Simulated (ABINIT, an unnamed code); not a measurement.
# Converging GW for GeAs (P-1) in ABINIT

Wanted: a converged G0W0 gap of GeAs (P-1), or an estimate of the limit.

Main program and level: ABINIT 10.8.3; LDA and many-body steps on it, plane waves.

This is a report of a sequence of runs, with most program output left out.

### Step 1. The structure

The cell holds 12 atoms: 6 Ge and 6 As. Its edges and angles: a = 3.788 Å, b = 8.468 Å, c = 9.823 Å, α = 75.1°, β = 90.0°, γ = 77.1°.

The cell and positions are those that the Materials Project relaxed with its own functionals (PBE, PBE+U or r2SCAN), kept fixed.

### Step 2. Empty states on the mesh, 4×1×1 mesh, 327 bands

This step: ABINIT 10.8.3; DFT, LDA, plane waves, norm-conserving pseudopotentials.

The sums over transitions need many empty states on a uniform mesh; this step solves for them.

Input file run.abi:

```
acell 3*1.0 Angstrom
rprim 
  3.787645495100 0.000000000000 -0.000000000000
  1.887995809900 8.255330225300 -0.000000000000
  0.004395107100 2.585359064700 9.476720367000
ntypat 2
znucl 32 33
natom 12
typat 1 1 1 1 1 1 2 2 2 2 2 2
xred 
  0.260120580000 0.479682530000 0.209101050000
  0.739879420000 0.520317470000 0.790898950000
  0.368224670000 0.261565110000 0.080830180000
  0.631775330000 0.738434890000 0.919169820000
  0.931813580000 0.135015620000 0.409409910000
  0.068186420000 0.864984380000 0.590590090000
  0.662321930000 0.675741020000 0.177518430000
  0.337678070000 0.324258980000 0.822481570000
  0.960767890000 0.074929880000 0.174375210000
  0.039232110000 0.925070120000 0.825624790000
  0.346341840000 0.306570800000 0.453004340000
  0.653658160000 0.693429200000 0.546995660000
pp_dirpath "pseudos"
pseudos "Ge.upf, As.upf"
ecut 56
ngkpt 4 1 1
nshiftk 1
shiftk 0 0 0
kptopt 1
chksymbreak 0
iscf -2
irdden 1
istwfk *1
nband 327
nbdbuf 28
tolwfr 1e-09
nstep 60
prtvol 0
indata_prefix "in"
outdata_prefix "out"
tmpdata_prefix "tmp"
```

The run is started by

```
$ OMP_NUM_THREADS=1 mpirun -n 3 abinit run.abi > log
```

It took 11 min on 3 MPI ranks of Arm Neoverse V2, shared host; peak memory 1.2 GiB.

This step gave:

```
gap                                                           : 1.795 eV
k of the valence top                                          : 0.25, 0, 0
k of the conduction bottom                                    : 0, 0, 0
least direct gap                                              : 1.814 eV
k points computed                                             : 3
lowest point of the top converged band, above the valence top : 33.61 eV
```

On this mesh the gap is 1.795 eV.

The density comes from a self-consistent run that is not shown.

### Step 3. Screening, 4×1×1 mesh, 155 bands, screening to 51.7 eV

The RPA dielectric matrix is built and inverted for each q.

This step: RPA screening on LDA, plane waves, norm-conserving pseudopotentials.

run.abi: that of step 2 with these lines changed.

```diff
@@ -30,10 +30,11 @@
 chksymbreak 0
-iscf -2
-irdden 1
 istwfk *1
-nband 327
-nbdbuf 28
-tolwfr 1e-09
-nstep 60
-prtvol 0
+occopt 1
+irdwfk 1
+optdriver 3
+nband 155
+ecuteps 1.9
+inclvkb 2
+awtr 1
+symchi 1
 indata_prefix "in"
```

The run is started by

```
$ OMP_NUM_THREADS=1 mpirun -n 4 abinit run.abi > log
```

The job ended after 2.2 min (4 MPI ranks; peak memory 7.1 GiB; 8.9 min of CPU time).

Numbers from this step:

```yaml
eps_infinity_with_local_fields_on_this_mesh_along_the_program_s_q_direction: 10.35
the_same_without_local_fields: 12.60
plasma_frequency: 35.45 eV
plane_waves_in_the_screening_matrix: 253
```

Local fields lower ε∞ by 18 %. On a Γ-centred mesh this coarse the value itself is usually too large, while a short band sum pulls it down.

### Step 4. 155 bands, 51.7 eV

The self-energy is evaluated for the states that the input lists, and the levels follow from it, in one-shot runs by the linearised quasiparticle equation.

This step: G0W0 on LDA, plane waves, norm-conserving pseudopotentials.

run.abi: that of step 3 with these lines changed.

```diff
@@ -33,8 +33,17 @@
 irdwfk 1
-optdriver 3
+optdriver 4
 nband 155
+gwcalctyp 0
+ecutsigx 56
+symsigma 1
+nkptgw 2
+kptgw 
+  0.2500000000 0.0000000000 0.0000000000
+  0.0000000000 0.0000000000 0.0000000000
+bdgw 
+  134 137
+  134 137
 ecuteps 1.9
-inclvkb 2
-awtr 1
-symchi 1
+irdscr 1
+ppmodel 1
 indata_prefix "in"
```

It took 20 s on 4 MPI ranks; peak memory 5.6 GiB; 79 s of CPU time.

This step gave:

- G0W0 gap on the points computed: 2.586 eV
- starting gap on the mesh: 1.795 eV
- k of the valence top: 0, 0, 0
- k of the conduction bottom: 0, 0, 0
- Z at the valence top: 0.795
- Z at the conduction bottom: 0.81
- least direct G0W0 gap on the computed points: 2.586 eV

The gap on the mesh goes from 1.80 eV to 2.59 eV, a correction of +0.79 eV.

### Step 5. Screening, 4×1×1 mesh, 201 bands, screening to 98 eV

This step: RPA screening on LDA, plane waves, norm-conserving pseudopotentials.

run.abi: that of step 4 with these lines changed.

```diff
@@ -33,17 +33,8 @@
 irdwfk 1
-optdriver 4
-nband 155
-gwcalctyp 0
-ecutsigx 56
-symsigma 1
-nkptgw 2
-kptgw 
-  0.2500000000 0.0000000000 0.0000000000
-  0.0000000000 0.0000000000 0.0000000000
-bdgw 
-  134 137
-  134 137
-ecuteps 1.9
-irdscr 1
-ppmodel 1
+optdriver 3
+nband 201
+ecuteps 3.6
+inclvkb 2
+awtr 1
+symchi 1
 indata_prefix "in"
```

It took 7.5 min on 4 MPI ranks; peak memory 8.6 GiB; 30 min of CPU time.

Numbers from this step:

* ε∞ with local fields, on this mesh, along the program's q direction: 10.38
* the same without local fields: 12.92
* plasma frequency: 35.45 eV
* plane waves in the screening matrix: 631

### Step 6. 201 bands, 98 eV

This step: G0W0 on LDA, plane waves, norm-conserving pseudopotentials.

run.abi: that of step 5 with these lines changed.

```diff
@@ -33,8 +33,17 @@
 irdwfk 1
-optdriver 3
+optdriver 4
 nband 201
+gwcalctyp 0
+ecutsigx 56
+symsigma 1
+nkptgw 2
+kptgw 
+  0.2500000000 0.0000000000 0.0000000000
+  0.0000000000 0.0000000000 0.0000000000
+bdgw 
+  134 137
+  134 137
 ecuteps 3.6
-inclvkb 2
-awtr 1
-symchi 1
+irdscr 1
+ppmodel 1
 indata_prefix "in"
```

Elapsed: 39 s, on 4 MPI ranks; peak memory 6 GiB; 2.6 min of CPU time.

This step gave:

| Item | Value |
| --- | --- |
| G0W0 gap on the points computed | 2.336 eV |
| starting gap on the mesh | 1.795 eV |
| k of the valence top | 0, 0, 0 |
| k of the conduction bottom | 0, 0, 0 |
| Z at the valence top | 0.791 |
| Z at the conduction bottom | 0.8 |
| least direct G0W0 gap on the computed points | 2.336 eV |

Against G0W0 in ABINIT (4×1×1 mesh, 155 bands, screening to 51.7 eV, Godby-Needs plasmon pole), the gap moves by −0.250 eV.

### Step 7. Screening, 4×1×1 mesh, 299 bands, screening to 149.7 eV

This step: RPA screening on LDA, plane waves, norm-conserving pseudopotentials.

run.abi: that of step 6 with these lines changed.

```diff
@@ -33,17 +33,8 @@
 irdwfk 1
-optdriver 4
-nband 201
-gwcalctyp 0
-ecutsigx 56
-symsigma 1
-nkptgw 2
-kptgw 
-  0.2500000000 0.0000000000 0.0000000000
-  0.0000000000 0.0000000000 0.0000000000
-bdgw 
-  134 137
-  134 137
-ecuteps 3.6
-irdscr 1
-ppmodel 1
+optdriver 3
+nband 299
+ecuteps 5.5
+inclvkb 2
+awtr 1
+symchi 1
 indata_prefix "in"
```

It took 20 min on 4 MPI ranks; peak memory 10 GiB.

Numbers from this step:

```
ε∞ with local fields, on this mesh, along the program's q direction : 10.47
the same without local fields                                       : 12.95
plasma frequency                                                    : 35.45 eV
plane waves in the screening matrix                                 : 1243
```

### Step 8. 299 bands, 149.7 eV

This step: G0W0 on LDA, plane waves, norm-conserving pseudopotentials.

run.abi: that of step 7 with these lines changed.

```diff
@@ -33,8 +33,17 @@
 irdwfk 1
-optdriver 3
+optdriver 4
 nband 299
+gwcalctyp 0
+ecutsigx 56
+symsigma 1
+nkptgw 2
+kptgw 
+  0.2500000000 0.0000000000 0.0000000000
+  0.0000000000 0.0000000000 0.0000000000
+bdgw 
+  134 137
+  134 137
 ecuteps 5.5
-inclvkb 2
-awtr 1
-symchi 1
+irdscr 1
+ppmodel 1
 indata_prefix "in"
```

Elapsed: 2.3 min, on 4 MPI ranks; peak memory 6.9 GiB.

Numbers from this step:

| Item | Value |
| --- | --- |
| G0W0 gap on the points computed | 2.335 eV |
| starting gap on the mesh | 1.795 eV |
| k of the valence top | 0, 0, 0 |
| k of the conduction bottom | 0, 0, 0 |
| least direct G0W0 gap on the computed points | 2.335 eV |

Against G0W0 in ABINIT (4×1×1 mesh, 201 bands, screening to 98 eV, Godby-Needs plasmon pole), the gap moves by −0.001 eV.

### Step 9. The runs together

Times are wall times on 4 MPI ranks of Arm Neoverse V2, shared host, good to a factor of about two. A run's time includes the screening step that it read.

| run | mesh | bands | screening cutoff (eV) | DFT gap (eV) | gap on the mesh (eV) | direct (eV) | ε∞ used | time |
| --- | --- | --- | --- | --- | --- | --- | --- | --- |
| 155 bands, 51.7 eV | 4×1×1 | 155 | 51.7 | 1.795 | 2.586 | 2.586 | 10.35 | 2.6 min |
| 201 bands, 98 eV | 4×1×1 | 201 | 98 | 1.795 | 2.336 | 2.336 | 10.38 | 8.2 min |
| 299 bands, 149.7 eV | 4×1×1 | 299 | 149.7 | 1.795 | 2.335 | 2.335 | 10.47 | 23 min |

### Step 10. Outcome

```json
{
  "155 bands, 51.7 eV": "2.586 eV",
  "201 bands, 98 eV": "2.336 eV",
  "299 bands, 149.7 eV": "2.335 eV",
  "known limits": "not at the basis limit; no spin-orbit coupling; coarse k mesh"
}
```

From the first rung to the last the gap moves by −0.25 eV for 8.8 times the time. In the G0W0 runs levels were corrected at 2 k points alone, so a gap called «on the mesh» is the least over those, and an edge elsewhere would be missed. A denser mesh or path gives a starting gap of 0.45 eV: the GW mesh misses a band edge, so its gaps are not the fundamental one. The 4×1×1 mesh is coarse for this cell, which bears on the long-range parts of exchange and screening. The many-body steps are scalar-relativistic: spin-orbit coupling is not in them.

[Paths, hosts, dates, memory and timing lines, banners, echoed tables and standing remarks are left out of the program output.]

[Logs are printed without paths, hosts, clocks, repeated set-up lines and the standing remarks that a program may print on its own settings, such as how far it seeks lower states.]

[Runs of the session that timed out or met a known fault of the program may be left out.]

[Hosts, paths, dates, database ids (printed as entryN), source tags and the programs' standing remarks are cut or masked in the printed files.]

[G0W0 gaps are taken among the corrected bands and points alone; a level outside them can change the order at an edge.]

[Where the unnamed code stands beside ABINIT at settings called matched, ABINIT's density can come from a denser mesh and the files from another edition; pairs whose starting gaps differed by over 0.03 eV were left out, so agreement reads better than it is.]
